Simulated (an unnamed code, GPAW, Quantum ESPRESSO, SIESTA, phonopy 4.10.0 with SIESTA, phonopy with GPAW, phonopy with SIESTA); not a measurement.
# SnO (Romarchite): zone-centre modes from displaced atoms, part 3 of 3

Aim: the zone-centre modes of SnO (Romarchite) from the forces on displaced atoms, in more than one program.

unnamed code; DFT LDA, scalar-relativistic, plane waves, PAW (first level; the others are named where they enter).

So far, highest optical zone-centre mode (no LO-TO term) (cm⁻¹): step 6 (linear response in the unnamed code, LDA) 472; step 9 (from forces to phonons, GPAW LDA) 465.

### Step 13. Forces on displaced atoms, SIESTA LDA DZP

Level of this step: DFT LDA, numerical atomic orbitals (DZP), PseudoDojo norm-conserving pseudopotentials converted to PSML (SIESTA).

Contents of forces.py:

```python
import os
import numpy as np
from ase.io import read, write
from ase.units import Rydberg
from ase.calculators.siesta import Siesta
from ase.calculators.siesta.parameters import Species
from glob import glob

def calculator(label):
    return Siesta(label='siesta', directory=label, command='mpirun -n 4 siesta < PREFIX.fdf > PREFIX.out', xc='PW92', basis_set='DZP',
                  energy_shift=0.02 * Rydberg, mesh_cutoff=800 * Rydberg, spin='non-polarized', pseudo_path=os.path.abspath('pseudo'), symlink_pseudos=True,
                  species=[Species(symbol=e, basis_set='DZP', pseudopotential=e + '.psml') for e in ['Sn', 'O']],
                  fdf_arguments={'kgrid.MonkhorstPack': ['12 0 0 0.0', '0 12 0 0.0', '0 0 10 0.0'], 'SCF.DM.Tolerance': 1e-6, 'MaxSCFIterations': 200, 'SCF.MustConverge': True,
                                 'ElectronicTemperature': '0.1 eV', 'SCF.Mixer.Weight': 0.2, 'SCF.Mixer.History': 8, 'Diag.ParallelOverK': True,
                                 'Grid.CellSampling': ['0.5 0.5 0.0', '0.5 0.0 0.5', '0.0 0.5 0.5']})

forces = []
for name in sorted(glob('POSCAR-*')):
    atoms = read(name, format='vasp')
    atoms.calc = calculator(name.replace('POSCAR', 'disp'))
    forces.append(atoms.get_forces())
    print(name, 'energy', round(atoms.get_potential_energy(), 6), 'eV  largest force', round(float(abs(forces[-1]).max()), 5), 'eV/A', flush=True)
np.save('forces.npy', np.array(forces))
```

Contents of POSCAR:

```
Sn O 
 1.0000000000000000
     3.7678497000000002    0.0000000000000000    0.0000000000000000
     0.0000000000000000    3.7678497000000002    0.0000000000000000
     0.0000000000000000    0.0000000000000000    4.6582233000000013
 Sn  O  
   2   2
Direct
  0.4999999999999999  0.0000000000000000  0.2494044000000000
  0.0000000000000000  0.4999999999999999  0.7505956000000000
  0.0000000000000000  0.0000000000000000  0.0000000000000000
  0.4999999999999999  0.4999999999999999  0.0000000000000000
```

Contents of displace.py:

```python
import phonopy
from phonopy.interface.calculator import read_crystal_structure, write_supercells_with_displacements

cell, info = read_crystal_structure('POSCAR', interface_mode='vasp')
ph = phonopy.Phonopy(cell, supercell_matrix=[1, 1, 1], primitive_matrix='P')
ph.generate_displacements(distance=0.02)
write_supercells_with_displacements('vasp', ph.supercell, ph.supercells_with_displacements)
ph.save('phonopy_disp.yaml')
print(len(ph.supercells_with_displacements), 'displaced supercells of', len(ph.supercell), 'atoms')
```

Launch:

```sh
$ python displace.py
$ python forces.py
```

The program printed:

```text
POSCAR-001 energy -5171.680806 eV  largest force 0.20809 eV/A
POSCAR-002 energy -5171.681737 eV  largest force 0.2166 eV/A
POSCAR-003 energy -5171.681653 eV  largest force 0.12259 eV/A
POSCAR-004 energy -5171.681714 eV  largest force 0.11929 eV/A
```

Worked out from the results:

* net force left over, by displaced cell: 2.10e-4, 3.80e-4, 4.30e-4, 3.50e-4 eV/Å

The largest force components lie between 0.12 and 0.22 eV/Å.

### Step 14. From forces to phonons, SIESTA LDA DZP

Contents of phonons.py:

```python
import numpy as np
import phonopy

ph = phonopy.load('phonopy_disp.yaml', produce_fc=False, is_nac=False)
f = np.load('forces.npy')
ph.forces = f - f.mean(axis=1, keepdims=True)
ph.produce_force_constants()
ph.symmetrize_force_constants()
ph.run_qpoints([[0, 0, 0]])
print('THz', np.round(ph.qpoints.frequencies[0], 3))
ph.set_irreps([0, 0, 0], degeneracy_tolerance=0.05)
ph.show_irreps()
```

Launch:

```sh
$ python phonons.py
```

The program printed:

```text
THz [-0.     0.     0.     3.548  3.548  6.388  9.149  9.149 11.093 11.399
 14.466 14.466]

-------------------------------
  Irreducible representations
-------------------------------
q-point: [0. 0. 0.]
Point group: 4/mmm
Point group at q-point: 4/mmm

Original rotation matrices:

     1         2         3         4         5         6
 --------  --------  --------  --------  --------  --------
  1  0  0   0 -1  0  -1  0  0   0  1  0   1  0  0   0 -1  0
  0  1  0   1  0  0   0 -1  0  -1  0  0   0 -1  0  -1  0  0
  0  0  1   0  0  1   0  0  1   0  0  1   0  0 -1   0  0 -1

     7         8         9        10        11        12
 --------  --------  --------  --------  --------  --------
 -1  0  0   0  1  0  -1  0  0   0  1  0   1  0  0   0 -1  0
  0  1  0   1  0  0   0 -1  0  -1  0  0   0  1  0   1  0  0
  0  0 -1   0  0 -1   0  0 -1   0  0 -1   0  0 -1   0  0 -1

    13        14        15        16
 --------  --------  --------  --------
 -1  0  0   0  1  0   1  0  0   0 -1  0
  0  1  0   1  0  0   0 -1  0  -1  0  0
  0  0  1   0  0  1   0  0  1   0  0  1

Transformation matrix:

 1.000  0.000  0.000
 0.000  1.000  0.000
 0.000  0.000  1.000

Rotation matrices after transformation matrix:

     E        C4        C2        C4        C2'      C2''
 --------  --------  --------  --------  --------  --------
  1  0  0   0 -1  0  -1  0  0   0  1  0   1  0  0   0 -1  0
  0  1  0   1  0  0   0 -1  0  -1  0  0   0 -1  0  -1  0  0
  0  0  1   0  0  1   0  0  1   0  0  1   0  0 -1   0  0 -1

    C2'      C2''        i        S4        sgh       S4
 --------  --------  --------  --------  --------  --------
 -1  0  0   0  1  0  -1  0  0   0  1  0   1  0  0   0 -1  0
  0  1  0   1  0  0   0 -1  0  -1  0  0   0  1  0   1  0  0
  0  0 -1   0  0 -1   0  0 -1   0  0 -1   0  0 -1   0  0 -1

    sgv       sgd       sgv       sgd
 --------  --------  --------  --------
 -1  0  0   0  1  0   1  0  0   0 -1  0
  0  1  0   1  0  0   0 -1  0  -1  0  0
  0  0  1   0  0  1   0  0  1   0  0  1

Character table:

  1 (  -0.000): Not found. Try adjusting tolerance value in IRREPS.
    ( 3,   0.0) ( 1,   0.0) ( 1, 180.0) ( 1,   0.0) ( 1, 180.0) ( 1, 180.0)
    ( 1, 180.0) ( 1, 180.0) ( 3, 180.0) ( 1, 180.0) ( 1,   0.0) ( 1, 180.0)
    ( 1,   0.0) ( 1,   0.0) ( 1,   0.0) ( 1,   0.0)

  4 (   3.548): Eg
    ( 2,   0.0) ( 0,   0.0) ( 2, 180.0) ( 0,   0.0) ( 0,   0.0) ( 0,   0.0)
    ( 0,   0.0) ( 0,   0.0) ( 2,   0.0) ( 0,   0.0) ( 2, 180.0) ( 0,   0.0)
    ( 0,   0.0) ( 0,   0.0) ( 0,   0.0) ( 0,   0.0)

  6 (   6.388): A1g
    ( 1,   0.0) ( 1,   0.0) ( 1,   0.0) ( 1,   0.0) ( 1,   0.0) ( 1,   0.0)
    ( 1,   0.0) ( 1,   0.0) ( 1,   0.0) ( 1,   0.0) ( 1,   0.0) ( 1,   0.0)
    ( 1,   0.0) ( 1,   0.0) ( 1,   0.0) ( 1,   0.0)

  7 (   9.149): Eu
    ( 2,   0.0) ( 0,   0.0) ( 2, 180.0) ( 0,   0.0) ( 0,   0.0) ( 0,   0.0)
    ( 0,   0.0) ( 0,   0.0) ( 2, 180.0) ( 0,   0.0) ( 2,   0.0) ( 0,   0.0)
    ( 0,   0.0) ( 0,   0.0) ( 0,   0.0) ( 0,   0.0)

  9 (  11.093): B1g
    ( 1,   0.0) ( 1, 180.0) ( 1,   0.0) ( 1, 180.0) ( 1,   0.0) ( 1, 180.0)
    ( 1,   0.0) ( 1, 180.0) ( 1,   0.0) ( 1, 180.0) ( 1,   0.0) ( 1, 180.0)
    ( 1,   0.0) ( 1, 180.0) ( 1,   0.0) ( 1, 180.0)

 10 (  11.399): A2u
    ( 1,   0.0) ( 1,   0.0) ( 1,   0.0) ( 1,   0.0) ( 1, 180.0) ( 1, 180.0)
    ( 1, 180.0) ( 1, 180.0) ( 1, 180.0) ( 1, 180.0) ( 1, 180.0) ( 1, 180.0)
    ( 1,   0.0) ( 1,   0.0) ( 1,   0.0) ( 1,   0.0)

 11 (  14.466): Eg
    ( 2,   0.0) ( 0,   0.0) ( 2, 180.0) ( 0,   0.0) ( 0,   0.0) ( 0,   0.0)
    ( 0,   0.0) ( 0,   0.0) ( 2,   0.0) ( 0,   0.0) ( 2, 180.0) ( 0,   0.0)
    ( 0,   0.0) ( 0,   0.0) ( 0,   0.0) ( 0,   0.0)
```

Numbers from this step:

| Item | Value |
| --- | --- |
| highest optical zone-centre mode (no LO-TO term) | 482.5 cm⁻¹ |
| lowest optical zone-centre mode | 118.3 cm⁻¹ |

No LO-TO term; unit eigenvectors of the mass-weighted matrix. Modes at Γ, with each element's share of the kinetic energy:

| mode | frequency (cm⁻¹) | Sn % | O % |
| --- | --- | --- | --- |
| 1 | 0.0 | 88 | 12 |
| 2 | 0.0 | 88 | 12 |
| 3 | 0.0 | 88 | 12 |
| 4 | 118.3 | 99 | 1 |
| 5 | 118.3 | 99 | 1 |
| 6 | 213.1 | 100 | 0 |
| 7 | 305.2 | 12 | 88 |
| 8 | 305.2 | 12 | 88 |
| 9 | 370.0 | 0 | 100 |
| 10 | 380.2 | 12 | 88 |
| 11 | 482.5 | 1 | 99 |
| 12 | 482.5 | 1 | 99 |

The highest optical mode goes from 472 cm⁻¹ in the first level to 483 cm⁻¹ in the same cell.

### Step 15. Side by side: unnamed-code LDA and SIESTA LDA DZP

Modes are paired by rank here, not by symmetry.

Numbers from this step:

| Item | Value |
| --- | --- |
| root-mean-square difference | 15 cm⁻¹ |
| largest difference | 27.75 cm⁻¹ |

Mode numbers are those of the first run; the acoustic modes at Γ are left out. Frequencies side by side, by row:

| q (reciprocal lattice) | mode | unnamed-code LDA (cm⁻¹) | SIESTA LDA DZP (cm⁻¹) |
| --- | --- | --- | --- |
| 0 0 0 | 4 | 118 | 118.3 |
| 0 0 0 | 5 | 118 | 118.3 |
| 0 0 0 | 6 | 210.6 | 213.1 |
| 0 0 0 | 7 | 277.4 | 305.2 |
| 0 0 0 | 8 | 277.4 | 305.2 |
| 0 0 0 | 9 | 358.2 | 370 |
| 0 0 0 | 10 | 369.8 | 380.2 |
| 0 0 0 | 11 | 471.8 | 482.5 |
| 0 0 0 | 12 | 471.8 | 482.5 |

The largest difference on the solved modes is 27.8 cm⁻¹, 5.9 % of the first level's highest frequency, between 277 and 305 cm⁻¹ as paired by rank.

### Step 16. All levels side by side

Results are set side by side.

Optical modes at the zone centre, no LO-TO term. Levels:

| level | volume (Å³/atom) | highest (cm⁻¹) | median (cm⁻¹) | lowest optical (cm⁻¹) | imaginary modes | CPU time (s) |
| --- | --- | --- | --- | --- | --- | --- |
| unnamed-code LDA | 16.53 | 471.8 | 277.4 | 118 | 0 | 122.6 |
| GPAW LDA 600 | 16.53 | 465.2 | 269.1 | 116.3 | 0 | – |
| SIESTA LDA DZP | 16.53 | 482.5 | 305.2 | 118.3 | 0 | – |

The highest mode spans 465.2 to 482.5 cm⁻¹ over the rows.

### Step 17. Summary of results

```
space group after relaxation                                   : P4/nmm
volume per atom                                                : 16.5 Å³
highest and lowest optical mode, unnamed-code LDA                    : 472 and 118 cm⁻¹
highest and lowest optical mode, GPAW LDA 600                  : 465 and 116 cm⁻¹
highest and lowest optical mode, SIESTA LDA DZP                : 482 and 118 cm⁻¹
highest optical zone-centre mode (no LO-TO term) (first level) : 471.8 cm⁻¹
```

What this shows: With unnamed-code LDA the optical modes of SnO (Romarchite) at the zone centre run from 118 to 472 cm⁻¹, so it is stable at Γ. In the first level's cell, GPAW LDA 600 misses unnamed-code LDA by 1.1 %, and SIESTA LDA DZP, the farthest, misses it by 3.2 % of its highest frequency (root mean square). GPAW LDA 600 and SIESTA LDA DZP stand 4.2 % apart by the same measure. Where modes are paired by rank, a crossing of modes can hide larger changes than these shares show. No phonons were obtained from Quantum ESPRESSO LDA. No row of the table has an imaginary mode at the zone centre; other wavevectors were not solved. These are harmonic frequencies at zero temperature: anharmonic shifts and linewidths and thermal expansion are left out. The functional closes or nearly closes the gap here, so the crystal was run with smearing as for a metal, whatever it is in nature. The electrons are smeared by 0.1 eV in the forces, which acts like an electron temperature; in a metal or semimetal, modes can move by several per cent with it and with the k mesh.

[Host names and launcher messages were left out of these logs when they were recorded.]

[Logs are printed without paths, hosts, clocks, repeated set-up lines and the standing remarks that a program may print on its own settings, such as how far it seeks lower states.]

[Hosts, paths, dates, database ids (printed as entryN), source tags and the programs' standing remarks are cut or masked in the printed files.]

[This study's Quantum ESPRESSO runs used version 7.5.]
